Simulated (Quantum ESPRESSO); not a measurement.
# Monolayer H-MoTe2, strain -1 %: surface electronic structure, part 2 of 5

Aim: the bands that angle-resolved photoemission would see on monolayer H-MoTe2, strain -1 %, and the vacuum level. Spin–orbit coupling is left out of the bands unless a step names it.

Quantum ESPRESSO 7.5; DFT, PBEsol, plane waves, ultrasoft GBRV pseudopotentials, scalar-relativistic.

So far: The starting structure; Projected DOS and spectra.

### Step 3. Relaxation

System of this step: Te2Mo. The cell holds 3 atoms: 2 Te and 1 Mo. Cell: a = 3.483 Å, b = 3.483 Å, c = 18.605 Å, α = 90.0°, β = 90.0°, γ = 120.0°. It derives from Te2Mo. How the cell was made: sheets cut from a layered crystal; 1 sheet; biaxial strain (%): -1. Regions: L1, 1 atom (1 Te); L2, 1 atom (1 Mo); L3, 1 atom (1 Te). Vacuum lies along c.

Levels and vacuum steps follow bond lengths, so the atoms are relaxed first. A dispersion term is on.

File relax.in:

```
&control
  calculation = 'relax'
  prefix = 'pes'
  outdir = './tmp'
  pseudo_dir = './pp'
  tprnfor = .true.
  nstep = 45
  forc_conv_thr = 0.00117
/
&system
  ibrav = 0
  nat = 3
  ntyp = 2
  ecutwfc = 40.0
  ecutrho = 200.0
  occupations = 'smearing'
  nbnd = 21
  smearing = 'fd'
  degauss = 0.00147
  vdw_corr = 'dft-d3'
  dftd3_version = 4
/
&electrons
  conv_thr = 1.8e-08
  mixing_beta = 0.3
  electron_maxstep = 120
  mixing_mode = 'local-TF'
/
&ions
/
ATOMIC_SPECIES
Te 127.6000 te_pbesol_v1.uspp.F.UPF
Mo 95.9500 mo_pbesol_v1.uspp.F.UPF
CELL_PARAMETERS angstrom
 3.483018000 0.000000000 0.000000000
 -1.741509000 3.016382070 0.000000000
 0.000000000 0.000000000 18.605188800
ATOMIC_POSITIONS crystal
Te 0.666666667 0.333333333 0.596886649
Mo 0.333333333 0.666666667 0.500000000
Te 0.666666667 0.333333333 0.403113351
K_POINTS automatic
6 6 1 0 0 0
```

Started as:

```
OMP_NUM_THREADS=1 mpirun -n 4 pw.x -nk 4 -in relax.in > relax.out
```

What it wrote:

```text
[banner, memory and clock lines left out]
Program PWSCF v.7.5 starts

          URL

     Message from routine setup:
     using ibrav=0 with symmetry is DISCOURAGED, use correct ibrav instead

     G-vector sticks info

     bravais-lattice index     =            0
     lattice parameter (alat)  =       6.5820  a.u.
     unit-cell volume          =    1319.0849 (a.u.)^3
     number of atoms/cell      =            3
     number of atomic types    =            2
     number of electrons       =        26.00
     number of Kohn-Sham states=           21
     kinetic-energy cutoff     =      40.0000  Ry
     charge density cutoff     =     200.0000  Ry
     scf convergence threshold =      1.8E-08
     mixing beta               =       0.3000
     number of iterations used =            8  local-TF  mixing
     energy convergence thresh.=      1.0E-04
     force convergence thresh. =      1.2E-03
     Exchange-correlation= SLA  PW   PSX  PSC
                           (   1   4  10   8   0   0   0)
     nstep                     =           45

     celldm(1)=   6.581950  celldm(2)=   0.000000  celldm(3)=   0.000000
     celldm(4)=   0.000000  celldm(5)=   0.000000  celldm(6)=   0.000000

     crystal axes: (cart. coord. in units of alat)
               a(1) = (   1.000000   0.000000   0.000000 )
               a(2) = (  -0.500000   0.866025   0.000000 )
               a(3) = (   0.000000   0.000000   5.341686 )

     reciprocal axes: (cart. coord. in units 2 pi/alat)
               b(1) = (  1.000000  0.577350 -0.000000 )
               b(2) = (  0.000000  1.154701  0.000000 )
               b(3) = (  0.000000 -0.000000  0.187207 )

     PseudoPot. # 1 for Te read from file:
     ./pp/te_pbesol_v1.uspp.F.UPF
     Pseudo is Ultrasoft + core correction, Zval =  6.0
     Generated by new atomic code, or converted to UPF format
     Using radial grid of  891 points,  5 beta functions with:
                l(1) =   0
                l(2) =   0
                l(3) =   1
                l(4) =   1
                l(5) =   2
     Q(r) pseudized with  6 coefficients,  rinner =    1.800   1.800   1.800
                                                       1.800   1.800

     PseudoPot. # 2 for Mo read from file:
     ./pp/mo_pbesol_v1.uspp.F.UPF
     Pseudo is Ultrasoft + core correction, Zval = 14.0
     Generated by new atomic code, or converted to UPF format
     Using radial grid of  889 points,  6 beta functions with:
                l(1) =   0
                l(2) =   0
                l(3) =   1
                l(4) =   1
                l(5) =   2
                l(6) =   2
     Q(r) pseudized with  6 coefficients,  rinner =    1.000   1.000   1.000
                                                       1.000   1.000

     atomic species   valence    mass     pseudopotential
     Te                6.00   127.60000     Te( 1.00)
     Mo               14.00    95.95000     Mo( 1.00)

     12 Sym. Ops. (no inversion) found

   Cartesian axes

     site n.     atom                  positions (alat units)
         1        Te     tau(   1) = (   0.5000000   0.2886751   3.1883811  )
         2        Mo     tau(   2) = (  -0.0000000   0.5773503   2.6708430  )
         3        Te     tau(   3) = (   0.5000000   0.2886751   2.1533050  )

     DFT-D3 Dispersion Correction (3-body terms):
       Reference C6 values for interpolation:

         atom   Coordination number   C6
         Mo         0.000          1691.79
         Mo         1.942          1004.01
         Mo        11.056           674.22
         Te         0.000           851.07
         Te         0.981           850.20
         Te         1.964           837.16

       Values used:

         atom   Coordination number  R0_AB[au]  C6      C8
         Te         4.892            3.676    837.16  84978.05
         Mo         7.803            3.547    674.22  77634.20
         Te         4.892            3.676    837.16  84978.05

         Molecular C6 ( Ry / a.u.^6 ) =      7025.83

     number of k points=     7  Fermi-Dirac smearing, width (Ry)=  0.0015
                       cart. coord. in units 2pi/alat
        k(    1) = (   0.0000000   0.0000000   0.0000000), wk =   0.0555556
        k(    2) = (   0.0000000   0.1924501   0.0000000), wk =   0.3333333
        k(    3) = (   0.0000000   0.3849002   0.0000000), wk =   0.3333333
        k(    4) = (   0.0000000  -0.5773503   0.0000000), wk =   0.1666667
        k(    5) = (   0.1666667   0.2886751   0.0000000), wk =   0.3333333
        k(    6) = (   0.1666667   0.4811252   0.0000000), wk =   0.6666667
        k(    7) = (   0.3333333   0.5773503   0.0000000), wk =   0.1111111

     Dense  grid:    63009 G-vectors     FFT dimensions: (  30,  30, 160)

     Smooth grid:    45135 G-vectors     FFT dimensions: (  27,  27, 144)

     Initial potential from superposition of free atoms

     starting charge      25.9986, renormalised to      26.0000

     negative rho (up, down):  2.255E-03 0.000E+00
     Starting wfcs are   21 randomized atomic wfcs

     per-process dynamical memory:    50.5 Mb

     Self-consistent Calculation

     iteration #  1     ecut=    40.00 Ry     beta= 0.30
     Davidson diagonalization with overlap
     ethr =  1.00E-02,  avg # of iterations =  7.3

     negative rho (up, down):  1.067E-03 0.000E+00

     total energy              =    -192.35705878 Ry
     estimated scf accuracy    <       0.63475286 Ry

     iteration #  2     ecut=    40.00 Ry     beta= 0.30
     Davidson diagonalization with overlap
     ethr =  2.44E-03,  avg # of iterations =  1.0

     negative rho (up, down):  2.897E-04 0.000E+00

     total energy              =    -192.33060837 Ry
     estimated scf accuracy    <       0.24155530 Ry

     iteration #  3     ecut=    40.00 Ry     beta= 0.30
     Davidson diagonalization with overlap
     ethr =  9.29E-04,  avg # of iterations =  2.6

     negative rho (up, down):  6.295E-05 0.000E+00

     total energy              =    -192.33377011 Ry
     estimated scf accuracy    <       0.03936161 Ry

     iteration #  4     ecut=    40.00 Ry     beta= 0.30
     Davidson diagonalization with overlap
     ethr =  1.51E-04,  avg # of iterations =  5.0

     negative rho (up, down):  4.868E-05 0.000E+00

     total energy              =    -192.33317048 Ry
     estimated scf accuracy    <       0.00956597 Ry

     iteration #  5     ecut=    40.00 Ry     beta= 0.30
     Davidson diagonalization with overlap
     ethr =  3.68E-05,  avg # of iterations =  3.6

     negative rho (up, down):  2.114E-05 0.000E+00

     total energy              =    -192.33377111 Ry
[...]
k = 0.3333 0.5774 0.0000 (  5604 PWs)   bands (ev):

[...]
5.0226   5.8300   5.8658   8.0706   9.2479

     the Fermi energy is     1.3034 ev

!    total energy              =    -192.33415260 Ry
[...]
smearing contrib. (-TS)   =      -0.00000000 Ry
     internal energy E=F+TS    =    -192.33415260 Ry

     The total energy is F=E-TS. E is the sum of the following terms:
     one-electron contribution =    -789.30111846 Ry
     hartree contribution      =     396.41853197 Ry
     xc contribution           =     -48.05832418 Ry
     ewald contribution        =     248.68299918 Ry
     DFT-D3 Dispersion         =      -0.07624111 Ry

     convergence has been achieved in  10 iterations

[...]
Forces acting on atoms (cartesian axes, Ry/au):

     atom    1 type  1   force =    -0.00000000    0.00000000    0.00144497
     atom    2 type  2   force =    -0.00000000   -0.00000000    0.00000000
     atom    3 type  1   force =     0.00000000   -0.00000000   -0.00144497

     Total force =     0.002043     Total SCF correction =     0.000001
     Energy error            =      1.9E-05 Ry
     Gradient error          =      1.4E-03 Ry/Bohr

     number of scf cycles    =   3
     number of bfgs steps    =   2

     energy             old  =    -192.3341339303 Ry
     energy             new  =    -192.3341525963 Ry

     CASE: energy            _new < energy            _old

     new trust radius        =       0.0048095697 bohr
     new conv_thr            =       0.0000000002 Ry

ATOMIC_POSITIONS (crystal)
Te               0.6666666670        0.3333333330        0.5972635719
Mo               0.3333333330        0.6666666670        0.5000000000
Te               0.6666666670        0.3333333330        0.4027364281

     XML data file
     NEW-OLD atomic charge density approx. for the potential

[...]
per-process dynamical memory:    75.1 Mb

     Self-consistent Calculation

[...]
Threshold (ethr) on eigenvalues was too large:
     Diagonalizing with lowered threshold

[...]
total energy              =    -192.33415950 Ry
[...]
iteration #  3     ecut=    40.00 Ry     beta= 0.30
     Davidson diagonalization with overlap
     ethr =  4.13E-09,  avg # of iterations =  2.0

[...]
total energy              =    -192.33415956 Ry
     estimated scf accuracy    <       0.00000014 Ry

     iteration #  4     ecut=    40.00 Ry     beta= 0.30
     Davidson diagonalization with overlap
     ethr =  5.29E-10,  avg # of iterations =  2.0

     negative rho (up, down):  2.208E-03 0.000E+00

     total energy              =    -192.33415957 Ry
     estimated scf accuracy    <       0.00000002 Ry

     iteration #  5     ecut=    40.00 Ry     beta= 0.30
     Davidson diagonalization with overlap
     ethr =  7.65E-11,  avg # of iterations =  2.0

     negative rho (up, down):  2.207E-03 0.000E+00

     total energy              =    -192.33415957 Ry
     estimated scf accuracy    <          6.7E-09 Ry

     iteration #  6     ecut=    40.00 Ry     beta= 0.30
     Davidson diagonalization with overlap
     ethr =  2.57E-11,  avg # of iterations =  1.0

     negative rho (up, down):  2.207E-03 0.000E+00

     total energy              =    -192.33415958 Ry
     estimated scf accuracy    <          2.6E-09 Ry

     iteration #  7     ecut=    40.00 Ry     beta= 0.30
     Davidson diagonalization with overlap
     ethr =  9.98E-12,  avg # of iterations =  1.6

     negative rho (up, down):  2.212E-03 0.000E+00

     total energy              =    -192.33415957 Ry
     estimated scf accuracy    <          1.7E-09 Ry

     iteration #  8     ecut=    40.00 Ry     beta= 0.30
     Davidson diagonalization with overlap
     ethr =  6.48E-12,  avg # of iterations =  2.0

     negative rho (up, down):  2.214E-03 0.000E+00

     total energy              =    -192.33415957 Ry
     estimated scf accuracy    <          5.4E-10 Ry

     iteration #  9     ecut=    40.00 Ry     beta= 0.30
     Davidson diagonalization with overlap
     ethr =  2.07E-12,  avg # of iterations =  1.1

     negative rho (up, down):  2.219E-03 0.000E+00

     total energy              =    -192.33415957 Ry
     estimated scf accuracy    <          3.0E-10 Ry

     iteration # 10     ecut=    40.00 Ry     beta= 0.30
     Davidson diagonalization with overlap
     ethr =  1.16E-12,  avg # of iterations =  1.0

     negative rho (up, down):  2.220E-03 0.000E+00

     End of self-consistent calculation

          k = 0.0000 0.0000 0.0000 (  5723 PWs)   bands (ev):

[...]
4.2877   4.6626   5.1336   5.6924   7.1766

          k = 0.0000 0.1925 0.0000 (  5649 PWs)   bands (ev):

[...]
4.2715   5.1407   5.6072   6.1625   7.7901

          k = 0.0000 0.3849 0.0000 (  5630 PWs)   bands (ev):

[...]
4.4980   6.2554   6.5625   6.7064   7.2003

          k = 0.0000-0.5774 0.0000 (  5610 PWs)   bands (ev):

   -59.8397 -34.0414 -34.0348 -33.9291  -9.9664  -9.7119  -4.9031  -4.0501
    -2.6916  -1.5678  -1.0119  -0.0622   0.5492   2.3110   2.5529   4.0447
     4.5269   4.6816   6.5941   7.3354   7.4689

          k = 0.1667 0.2887 0.0000 (  5631 PWs)   bands (ev):

   -59.8440 -34.0467 -33.9799 -33.9231 -11.0026 -10.3869  -3.5031  -2.6446
    -2.3778  -1.8393  -0.7922  -0.1238   0.1881   2.0184   2.6561   2.7441
     4.2979   5.9949   6.5060   6.9774   7.9897

          k = 0.1667 0.4811 0.0000 (  5637 PWs)   bands (ev):

   -59.8397 -34.0348 -34.0230 -33.9478 -10.0194  -9.7241  -4.3175  -3.7349
    -2.5831  -2.0737  -1.4359  -0.8232   0.4667   2.2558   2.6551   3.0666
     4.4416   5.6404   7.5503   7.5552   8.1237

          k = 0.3333 0.5774 0.0000 (  5604 PWs)   bands (ev):

   -59.8383 -34.0308 -34.0059 -33.9876  -9.6275  -9.4496  -3.9893  -3.8339
    -3.2574  -2.3891  -2.2263  -1.0781   0.7541   1.9733   2.4999   3.4109
     5.0167   5.8245   5.8671   8.0661   9.2452

     the Fermi energy is     1.3011 ev

!    total energy              =    -192.33415957 Ry
     estimated scf accuracy    <          2.6E-11 Ry
     smearing contrib. (-TS)   =      -0.00000000 Ry
     internal energy E=F+TS    =    -192.33415957 Ry

     The total energy is F=E-TS. E is the sum of the following terms:
     one-electron contribution =    -788.76732227 Ry
     hartree contribution      =     396.15338773 Ry
     xc contribution           =     -48.05460610 Ry
     ewald contribution        =     248.41058759 Ry
     DFT-D3 Dispersion         =      -0.07620652 Ry

     convergence has been achieved in  10 iterations

     negative rho (up, down):  2.220E-03 0.000E+00

     Forces acting on atoms (cartesian axes, Ry/au):

     atom    1 type  1   force =     0.00000000    0.00000000    0.00000667
     atom    2 type  2   force =     0.00000000    0.00000000    0.00000000
     atom    3 type  1   force =     0.00000000    0.00000000   -0.00000667

     Total force =     0.000009     Total SCF correction =     0.000004
     SCF correction compared to forces is large: reduce conv_thr to get better values
     Energy error            =      7.0E-06 Ry
     Gradient error          =      6.7E-06 Ry/Bohr

     bfgs converged in   4 scf cycles and   3 bfgs steps
     (criteria: energy <  1.0E-04 Ry, force <  1.2E-03 Ry/Bohr)

     End of BFGS Geometry Optimization

     Final energy             =    -192.3341595706 Ry

     File ./tmp/pes.bfgs deleted, as requested
Begin final coordinates

ATOMIC_POSITIONS (crystal)
Te               0.6666666670        0.3333333330        0.5972635719
Mo               0.3333333330        0.6666666670        0.5000000000
Te               0.6666666670        0.3333333330        0.4027364281
End final coordinates

     XML data file, charge density, pseudopotentials, collected wavefunctions

                                        0.00s GPU  (     289 calls)
```

Run time: 1.8 min. Hardware: 4 MPI ranks of Intel Xeon at 2.50GHz (Skylake/Cascade Lake), shared host; 6.5 min of CPU time.

The steps of the relaxation:

| step | energy less that of the first step (eV) | largest force (eV/Å) |
| --- | --- | --- |
| 1 | 0.0000 | 0.1034 |
| 2 | -0.0004 | 0.0713 |
| 3 | -0.0006 | 0.0372 |
| 4 | -0.0007 | 0.0002 |

Final coordinates:

```cif
data_structure
_symmetry_space_group_name_H-M 'P 1'
_symmetry_Int_Tables_number 1
_cell_length_a 3.4830
_cell_length_b 3.4830
_cell_length_c 18.6052
_cell_angle_alpha 90.000
_cell_angle_beta 90.000
_cell_angle_gamma 120.000
_cell_volume 195.47
loop_
_atom_site_label
_atom_site_type_symbol
_atom_site_fract_x
_atom_site_fract_y
_atom_site_fract_z
_atom_site_occupancy
Te1 Te 0.66667 0.33333 0.59726 1
Mo2 Mo 0.33333 0.66667 0.50000 1
Te3 Te 0.66667 0.33333 0.40274 1
```

A gap read on the k-mesh alone can miss the band edges.

Numbers from this step:

```yaml
free_energy: -2616.8396 eV
fermi_energy: 1.301 eV
gap_on_the_k_mesh: 1.219 eV
```

The relaxation ends 0.2 meV an atom lower, with a largest force of 1.7e-4 eV/Å.

[end of part 2 of 5]

[Logs are printed without paths, hosts, clocks, repeated set-up lines and the standing remarks that a program may print on its own settings, such as how far it seeks lower states.]

[Hosts, paths, dates, database ids (printed as entryN), source tags and the programs' standing remarks are cut or masked in the printed files.]

[Maps of the electrostatic potential energy from the unnamed code leave out the sawtooth potential of an applied field or a dipole correction, so their vacuum need not be flat; work functions include it.]
